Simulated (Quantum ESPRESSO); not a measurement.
## MgSe (Fm-3m): cell and dielectric tensors by ph.x

Aim: the relaxed cell of MgSe (Fm-3m) and its electronic and static dielectric tensors, which screen a charged defect from its periodic copies.

Program: Quantum ESPRESSO 7.5. Level of theory: Quantum ESPRESSO plane-wave DFT, PBEsol, GBRV 1.5 PBEsol potentials. Results are calculated unless marked as measured.

### 1. The structure

It takes space group Fm-3m (No. 225, cubic). The conventional cell has a = 5.467 Å, b = 5.467 Å, c = 5.467 Å, α = 90.00°, β = 90.00°, γ = 90.00°. Nearest to Mg lie 6 Se at 2.73 Å. Nearest to Se lie 6 Mg at 2.73 Å. Farther neighbours and most contacts between anions are not listed.

### 2. Relaxing cell and atoms

Linear response needs a structure at rest, so cell and atoms are relaxed first, and a last SCF run takes the basis of the final cell.

File pw.in:

```
&CONTROL
  calculation = 'vc-relax'
  prefix = 'pwscf'
  outdir = './tmp'
  pseudo_dir = './pseudo'
  tprnfor = .true.
  tstress = .true.
  disk_io = 'low'
  nstep = 70
  forc_conv_thr = 0.00019
  etot_conv_thr = 0.0001
/
&SYSTEM
  ibrav = 0
  nat = 2
  ntyp = 2
  ecutwfc = 40
  ecutrho = 324
  nbnd = 12
  occupations = 'fixed'
/
&ELECTRONS
  conv_thr = 2d-09
  electron_maxstep = 100
  mixing_beta = 0.5
/
&IONS
  ion_dynamics = 'bfgs'
/
&CELL
  press_conv_thr = 0.3
/
ATOMIC_SPECIES
Mg    24.3050 mg_pbesol_v1.4.uspp.F.UPF
Se    78.9710 se_pbesol_v1.uspp.F.UPF
CELL_PARAMETERS angstrom
   0.0000000000    2.7337235000    2.7337235000
   2.7337235000    0.0000000000    2.7337235000
   2.7337235000    2.7337235000    0.0000000000
ATOMIC_POSITIONS angstrom
Mg     0.0000000000    0.0000000000    0.0000000000
Se     2.7337235000    2.7337235000    2.7337235000
K_POINTS automatic
8 8 8 0 0 0
```

The run is started by

```console
$ OMP_NUM_THREADS=1 mpirun -n 4 pw.x -nk 4 -in pw.in > pw.out
```

Output:

```text
[shortened: banners, details of potentials and solvers, and blank lines are left out]
     Message from routine setup:
     using ibrav=0 with symmetry is DISCOURAGED, use correct ibrav instead
     K-points division:     npool     =       4
     G-vector sticks info
     bravais-lattice index     =            0
     lattice parameter (alat)  =       7.3058  a.u.
     unit-cell volume          =     275.7340 (a.u.)^3
     number of atoms/cell      =            2
     number of atomic types    =            2
     number of electrons       =        16.00
     number of Kohn-Sham states=           12
     kinetic-energy cutoff     =      40.0000  Ry
     charge density cutoff     =     324.0000  Ry
     scf convergence threshold =      2.0E-09
     mixing beta               =       0.5000
     number of iterations used =            8  plain     mixing
     energy convergence thresh.=      1.0E-04
     force convergence thresh. =      1.9E-04
     press convergence thresh. =      3.0E-01
     Exchange-correlation= SLA  PW   PSX  PSC
                           (   1   4  10   8   0   0   0)
     nstep                     =           70
     crystal axes: (cart. coord. in units of alat)
               a(1) = (   0.000000   0.707107   0.707107 )
               a(2) = (   0.707107   0.000000   0.707107 )
               a(3) = (   0.707107   0.707107   0.000000 )
     PseudoPot. # 1 for Mg read from file:
     mg_pbesol_v1.4.uspp.F.UPF
     Pseudo is Ultrasoft, Zval = 10.0
[...]
PseudoPot. # 2 for Se read from file:
     se_pbesol_v1.uspp.F.UPF
     Pseudo is Ultrasoft + core correction, Zval =  6.0
[...]
atomic species   valence    mass     pseudopotential
     Mg               10.00    24.30500     Mg( 1.00)
     Se                6.00    78.97100     Se( 1.00)
     48 Sym. Ops., with inversion, found
     site n.     atom                  positions (alat units)
         1        Mg     tau(   1) = (   0.0000000   0.0000000   0.0000000  )
         2        Se     tau(   2) = (   0.7071068   0.7071068   0.7071068  )
     number of k points=    29
                       cart. coord. in units 2pi/alat
        k(    1) = (   0.0000000   0.0000000   0.0000000), wk =   0.0039062
        k(    2) = (   0.0883883   0.0883883  -0.0883883), wk =   0.0312500
[...]
Dense  grid:    27317 G-vectors     FFT dimensions: (  45,  45,  45)
     Smooth grid:     9409 G-vectors     FFT dimensions: (  30,  30,  30)
     starting charge      15.6997, renormalised to      16.0000
     Self-consistent Calculation
     iteration #  1     ecut=    40.00 Ry     beta= 0.50
     total energy              =    -168.58687273 Ry
     estimated scf accuracy    <       0.14055844 Ry
     iteration #  2     ecut=    40.00 Ry     beta= 0.50
[...]
total energy              =    -168.60614735 Ry
     estimated scf accuracy    <       0.00000007 Ry
     iteration #  7     ecut=    40.00 Ry     beta= 0.50
[...]
k = 0.0000 0.0000 0.0000 (  1243 PWs)   bands (ev):
   -68.9675 -35.9224 -35.9224 -35.9224  -6.8968   6.0276   6.0276   6.0276
     8.4661  13.3736  13.3736  13.3737
          k = 0.0884 0.0884-0.0884 (  1203 PWs)   bands (ev):
   -68.9675 -35.9229 -35.9225 -35.9225  -6.7649   4.7933   5.9271   5.9271
     9.4485  13.0385  13.5985  13.5985
     [... the bands of further k-points are left out ...]
     highest occupied, lowest unoccupied level (ev):     6.0276    7.7800
!    total energy              =    -168.60614737 Ry
     estimated scf accuracy    <          4.3E-10 Ry
[...]
convergence has been achieved in   7 iterations
     Forces acting on atoms (cartesian axes, Ry/au):
     atom    1 type  1   force =     0.00000000    0.00000000   -0.00000000
     atom    2 type  2   force =    -0.00000000    0.00000000   -0.00000000
     Total force =     0.000000     Total SCF correction =     0.000000
          total   stress  (Ry/bohr**3)                   (kbar)     P=       -6.11
  -0.00004157  -0.00000000  -0.00000000           -6.11       -0.00       -0.00
  -0.00000000  -0.00004157  -0.00000000           -0.00       -6.11       -0.00
[...]
number of scf cycles    =   1
     number of bfgs steps    =   0
     enthalpy           new  =    -168.6061473729 Ry
     new trust radius        =       0.0034510186 bohr
[...]
new unit-cell volume =    274.87534 a.u.^3 (    40.73232 Ang^3 )
[...]
CELL_PARAMETERS (angstrom)
  -0.000000000   2.730882791   2.730882791
   2.730882791  -0.000000000   2.730882791
[...]
ATOMIC_POSITIONS (angstrom)
Mg               0.0000000000        0.0000000000       -0.0000000000
Se               2.7308827913        2.7308827913        2.7308827913
[...]
Self-consistent Calculation
[...]
k = 0.0000 0.0000 0.0000 (  1243 PWs)   bands (ev):
[...]
k = 0.0886 0.0886-0.0886 (  1203 PWs)   bands (ev):
[...]
[... the bands of further k-points are left out ...]
     highest occupied, lowest unoccupied level (ev):     6.1161    7.8806
!    total energy              =    -168.60620018 Ry
[...]
convergence has been achieved in   5 iterations
     Forces acting on atoms (cartesian axes, Ry/au):
[...]
Total force =     0.000000     Total SCF correction =     0.000000
          total   stress  (Ry/bohr**3)                   (kbar)     P=       -1.13
[...]
number of scf cycles    =   3
     number of bfgs steps    =   2
     enthalpy           old  =    -168.6061771886 Ry
     enthalpy           new  =    -168.6062001797 Ry
     CASE: enthalpy          _new < enthalpy          _old
     new trust radius        =       0.0019252896 bohr
[...]
new unit-cell volume =    273.11326 a.u.^3 (    40.47121 Ang^3 )
[...]
CELL_PARAMETERS (angstrom)
[...]
ATOMIC_POSITIONS (angstrom)
[...]
Self-consistent Calculation
[...]
c_bands:  1 eigenvalues not converged
[...]
End of self-consistent calculation
          k = 0.0000 0.0000 0.0000 (  1211 PWs)   bands (ev):
   -68.8435 -35.7990 -35.7990 -35.7990  -6.8413   6.1361   6.1361   6.1361
     8.6374  13.4790  13.4790  13.4790
          k = 0.0887 0.0887-0.0887 (  1185 PWs)   bands (ev):
   -68.8435 -35.7995 -35.7990 -35.7990  -6.7072   4.8955   6.0335   6.0335
     9.6158  13.1511  13.7094  13.7094
     [... the bands of further k-points are left out ...]
     highest occupied, lowest unoccupied level (ev):     6.1361    7.9033
!    total energy              =    -168.60619758 Ry
[...]
The total energy is the sum of the following terms:
     one-electron contribution =    -101.57891704 Ry
     hartree contribution      =      52.36910168 Ry
     xc contribution           =     -46.15635913 Ry
     ewald contribution        =     -73.24002309 Ry
     convergence has been achieved in   9 iterations
     Forces acting on atoms (cartesian axes, Ry/au):
     atom    1 type  1   force =    -0.00000000   -0.00000000    0.00000000
     atom    2 type  2   force =     0.00000000    0.00000000   -0.00000000
     Total force =     0.000000     Total SCF correction =     0.000000
          total   stress  (Ry/bohr**3)                   (kbar)     P=        0.01
   0.00000007  -0.00000000  -0.00000000            0.01       -0.00       -0.00
  -0.00000000   0.00000007  -0.00000000           -0.00        0.01       -0.00
[...]
JOB DONE.
```

Wall time 14 s (4 MPI ranks of Arm Neoverse V1, shared host); peak memory 0.34 GiB.

The volume goes from 40.86 to 40.47 Å³, a change of -1.0 %.

### 3. Response to a field and to displacements

After an SCF run on the relaxed cell, ph.x solves the response to a uniform field (electronic tensor, Born charges) and to each displacement at the zone centre; dynmat.x imposes the sum rule and adds the polar modes' share, which gives the static tensor.

File pw.in:

```
&CONTROL
  calculation = 'scf'
  prefix = 'pwscf'
  outdir = './tmp'
  pseudo_dir = './pseudo'
  tprnfor = .true.
  disk_io = 'low'
/
&SYSTEM
  ibrav = 0
  nat = 2
  ntyp = 2
  ecutwfc = 40
  ecutrho = 324
  nbnd = 12
  occupations = 'fixed'
/
&ELECTRONS
  conv_thr = 2d-09
  electron_maxstep = 100
  mixing_beta = 0.5
/
ATOMIC_SPECIES
Mg    24.3050 mg_pbesol_v1.4.uspp.F.UPF
Se    78.9710 se_pbesol_v1.uspp.F.UPF
CELL_PARAMETERS angstrom
   0.0000000000    2.7250348619    2.7250348619
   2.7250348619    0.0000000000    2.7250348619
   2.7250348619    2.7250348619    0.0000000000
ATOMIC_POSITIONS angstrom
Mg     0.0000000000    0.0000000000    0.0000000000
Se     2.7250348619    2.7250348619    2.7250348619
K_POINTS automatic
8 8 8 0 0 0
```

File ph.in:

```
dielectric tensors
&INPUTPH
  prefix = 'pwscf'
  outdir = './tmp'
  tr2_ph = 1d-15
  epsil = .true.
  trans = .true.
  fildyn = 'dyn'
  alpha_mix(1) = 0.5
/
0.0 0.0 0.0
```

File dynmat.in:

```
&INPUT
  fildyn = 'dyn'
  asr = 'crystal'
  lperm = .true.
/
```

The run is started by

```console
$ OMP_NUM_THREADS=1 mpirun -n 4 pw.x -nk 4 -in pw.in > pw.out
$ OMP_NUM_THREADS=1 mpirun -n 4 ph.x -nk 4 -in ph.in > ph.out
$ OMP_NUM_THREADS=1 dynmat.x -in dynmat.in > dynmat.out
```

Output:

```text
[shortened: banners, details of potentials and solvers, and blank lines are left out]
[banner, memory and clock lines left out]
     ./tmp/pwscf.save/
     IMPORTANT: XC functional enforced from input :
     Exchange-correlation= PBESOL
                           (   1   4  10   8   0   0   0)
     Any further DFT definition will be discarded
     Please, verify this is what you really want
     G-vector sticks info
     Number and degeneracy of irreps per q-point
       N         xq(1)         xq(2)         xq(3)   N irreps
       1   0.000000000   0.000000000   0.000000000       2
        3   3
     Calculation of q =    0.0000000   0.0000000   0.0000000
     dielectric tensors
     bravais-lattice index     =            0
     lattice parameter (alat)  =       7.2826  a.u.
     unit-cell volume          =     273.1133 (a.u.)^3
     number of atoms/cell      =            2
     number of atomic types    =            2
     kinetic-energy cut-off    =      40.0000  Ry
     charge density cut-off    =     324.0000  Ry
     convergence threshold     =      1.0E-15
     beta                      =       0.5000
     number of iterations used =            4
     Exchange-correlation= PBESOL
                           (   1   4  10   8   0   0   0)
     crystal axes: (cart. coord. in units of alat)
               a(1) = (  0.0000  0.7071  0.7071 )
               a(2) = (  0.7071  0.0000  0.7071 )
               a(3) = (  0.7071  0.7071  0.0000 )
     Atoms inside the unit cell:
     site n.  atom      mass           positions (alat units)
        1  Mg     24.3050   tau(    1) = (    0.00000    0.00000    0.00000  )
        2  Se     78.9710   tau(    2) = (    0.70711    0.70711    0.70711  )
     Computing dynamical matrix for
                    q = (   0.0000000   0.0000000   0.0000000 )
     49 Sym.Ops. (with q -> -q+G )
     G cutoff =  435.2684  (  26813 G-vectors)     FFT grid: ( 45, 45, 45)
     G cutoff =  214.9474  (   9377 G-vectors)  smooth grid: ( 30, 30, 30)
     number of k points=    29
                       cart. coord. in units 2pi/alat
        k(    1) = (   0.0000000   0.0000000   0.0000000), wk =   0.0039062
        k(    2) = (   0.0883883   0.0883883  -0.0883883), wk =   0.0312500
[...]
PseudoPot. # 1 for Mg read from file:
     mg_pbesol_v1.4.uspp.F.UPF
     Pseudo is Ultrasoft, Zval = 10.0
[...]
PseudoPot. # 2 for Se read from file:
     se_pbesol_v1.uspp.F.UPF
     Pseudo is Ultrasoft + core correction, Zval =  6.0
[...]
Mode symmetry, O_h (m-3m)  point group:
     Electric field:
     Dielectric constant
     Born effective charges as d Force / d E
     Atomic displacements:
     There are    2 irreducible representations
     Representation     1      3 modes -  To be done
     Representation     2      3 modes -  To be done
     Alpha used in Ewald sum =   2.8000
     Electric Fields Calculation
      thresh= 1.000E-02 alpha_mix =  0.500 |ddv_scf|^2 =  2.013E-07
      thresh= 4.487E-05 alpha_mix =  0.500 |ddv_scf|^2 =  5.327E-09
      thresh= 7.298E-06 alpha_mix =  0.500 |ddv_scf|^2 =  5.650E-10
      thresh= 2.377E-06 alpha_mix =  0.500 |ddv_scf|^2 =  3.168E-12
      thresh= 1.780E-07 alpha_mix =  0.500 |ddv_scf|^2 =  5.451E-14
      thresh= 2.335E-08 alpha_mix =  0.500 |ddv_scf|^2 =  4.764E-15
      thresh= 6.902E-09 alpha_mix =  0.500 |ddv_scf|^2 =  1.729E-17
     End of electric fields calculation
          Dielectric constant in cartesian axis
          (       6.863071053      -0.000000000       0.000000000 )
          (      -0.000000000       6.863071053      -0.000000000 )
          (       0.000000000      -0.000000000       6.863071053 )
          Effective charges (d Force / dE) in cartesian axis without acoustic sum rule applied (asr)
           atom    1  Mg    Mean Z*:        2.43484
      Ex  (        2.43484       -0.00000       -0.00000 )
      Ey  (       -0.00000        2.43484       -0.00000 )
      Ez  (       -0.00000       -0.00000        2.43484 )
           atom    2  Se    Mean Z*:       -2.46363
      Ex  (       -2.46363        0.00000       -0.00000 )
      Ey  (        0.00000       -2.46363        0.00000 )
      Ez  (       -0.00000        0.00000       -2.46363 )
          Effective charges Sum: Mean:       -0.02879
             -0.02879       -0.00000       -0.00000
             -0.00000       -0.02879        0.00000
[...]
Effective charges (d Force / dE) in cartesian axis with asr applied:
           atom    1  Mg    Mean Z*:        2.44923
      E*x (        2.44923       -0.00000        0.00000 )
      E*y (       -0.00000        2.44923       -0.00000 )
      E*z (       -0.00000       -0.00000        2.44923 )
           atom    2  Se    Mean Z*:       -2.44923
      E*x (       -2.44923        0.00000       -0.00000 )
      E*y (        0.00000       -2.44923        0.00000 )
      E*z (        0.00000        0.00000       -2.44923 )
     Representation #   1 modes #   1   2   3
     Self-consistent Calculation
[...]
Self-consistent Calculation
      thresh= 1.000E-02 alpha_mix =  0.500 |ddv_scf|^2 =  1.585E-06
      thresh= 1.259E-04 alpha_mix =  0.500 |ddv_scf|^2 =  1.364E-07
      thresh= 3.693E-05 alpha_mix =  0.500 |ddv_scf|^2 =  2.344E-09
      thresh= 4.842E-06 alpha_mix =  0.500 |ddv_scf|^2 =  1.564E-10
      thresh= 1.251E-06 alpha_mix =  0.500 |ddv_scf|^2 =  1.441E-12
      thresh= 1.201E-07 alpha_mix =  0.500 |ddv_scf|^2 =  3.129E-14
      thresh= 1.769E-08 alpha_mix =  0.500 |ddv_scf|^2 =  1.242E-16
     End of self-consistent calculation
     Convergence has been achieved
     Number of q in the star =    1
     List of q in the star:
          1   0.000000000   0.000000000   0.000000000
          Dielectric constant in cartesian axis
          (       6.863071053      -0.000000000       0.000000000 )
          (      -0.000000000       6.863071053      -0.000000000 )
          (       0.000000000      -0.000000000       6.863071053 )
          Effective charges (d Force / dE) in cartesian axis without acoustic sum rule applied (asr)
           atom    1  Mg    Mean Z*:        2.43484
      Ex  (        2.43484       -0.00000       -0.00000 )
      Ey  (       -0.00000        2.43484       -0.00000 )
      Ez  (       -0.00000       -0.00000        2.43484 )
           atom    2  Se    Mean Z*:       -2.46363
      Ex  (       -2.46363        0.00000       -0.00000 )
      Ey  (        0.00000       -2.46363        0.00000 )
      Ez  (       -0.00000        0.00000       -2.46363 )
          Effective charges Sum: Mean:       -0.02879
             -0.02879       -0.00000       -0.00000
             -0.00000       -0.02879        0.00000
[...]
Effective charges (d Force / dE) in cartesian axis with asr applied:
           atom    1  Mg    Mean Z*:        2.44923
      E*x (        2.44923       -0.00000        0.00000 )
      E*y (       -0.00000        2.44923       -0.00000 )
      E*z (       -0.00000       -0.00000        2.44923 )
           atom    2  Se    Mean Z*:       -2.44923
      E*x (       -2.44923        0.00000       -0.00000 )
      E*y (        0.00000       -2.44923        0.00000 )
      E*z (        0.00000        0.00000       -2.44923 )
     Diagonalizing the dynamical matrix
     q = (    0.000000000   0.000000000   0.000000000 )
 **************************************************************************
     freq (    1) =      -0.372866 [THz] =     -12.437461 [cm-1]
     freq (    2) =      -0.372866 [THz] =     -12.437461 [cm-1]
     freq (    3) =      -0.372866 [THz] =     -12.437461 [cm-1]
     freq (    4) =       5.662168 [THz] =     188.869581 [cm-1]
     freq (    5) =       5.662168 [THz] =     188.869581 [cm-1]
     freq (    6) =       5.662168 [THz] =     188.869581 [cm-1]
 **************************************************************************
     Mode symmetry, O_h (m-3m)  point group:
     freq (   1-   3) =        -12.4  [cm-1]   --> T_1u G_15  G_4- I
     freq (   4-   6) =        188.9  [cm-1]   --> T_1u G_15  G_4- I
     INITIALIZATION:
     DIELECTRIC CONSTANT AND EFFECTIVE CHARGES:
     DYNAMICAL MATRIX:
      Additional routines
```

Elapsed: 74 s, on 4 MPI ranks; peak memory 0.45 GiB; 4.9 min of CPU time.

dynmat.x ends with

```
# mode   [cm-1]    [THz]      IR
    1      0.00    0.0000    0.0000
    2      0.00    0.0000    0.0000
    3      0.00    0.0000    0.0000
    4    189.31    5.6753    7.4467
    5    189.31    5.6753    7.4467
    6    189.31    5.6753    7.4467

Electronic dielectric permittivity tensor (relative, adimensional)
         6.863071   -0.000000    0.000000
        -0.000000    6.863071   -0.000000
         0.000000   -0.000000    6.863071

 ... with zone-center polar mode contributions
        17.813457    0.000000    0.000000
         0.000000   17.813457    0.000000
         0.000000    0.000000   17.813457
```

Electronic dielectric tensor:

```
6.86 0.00 0.00
0.00 6.86 0.00
0.00 0.00 6.86
```

Static dielectric tensor:

```
17.81  0.00  0.00
 0.00 17.81  0.00
 0.00  0.00 17.81
```

Optical modes at the zone centre without the long-range field (cm⁻¹): 189, 189, 189.

### 4. Summary of results

- electronic dielectric constant, mean: 6.86
- static dielectric constant, mean: 17.81
- lowest optical mode: 189 cm⁻¹
- highest optical mode without the long-range field: 189 cm⁻¹

The electrons alone screen by 6.86 on average and the ions raise this to 17.81, so the ions give 61 % of the static constant. All optical modes are real, so the cell is stable against zone-centre distortions; other wavevectors weren't tested. Before the sum rule the lowest modes stood at -12 cm⁻¹, a measure of the numerical error of soft modes. A semilocal functional tends to give too large an electronic constant, the mesh wasn't converged for it, and all is harmonic and at 0 K.

[Logs are printed without paths, hosts, clocks, repeated set-up lines and the standing remarks that a program may print on its own settings, such as how far it seeks lower states.]

[Hosts, paths, dates, database ids (printed as entryN), source tags and the programs' standing remarks are cut or masked in the printed files.]
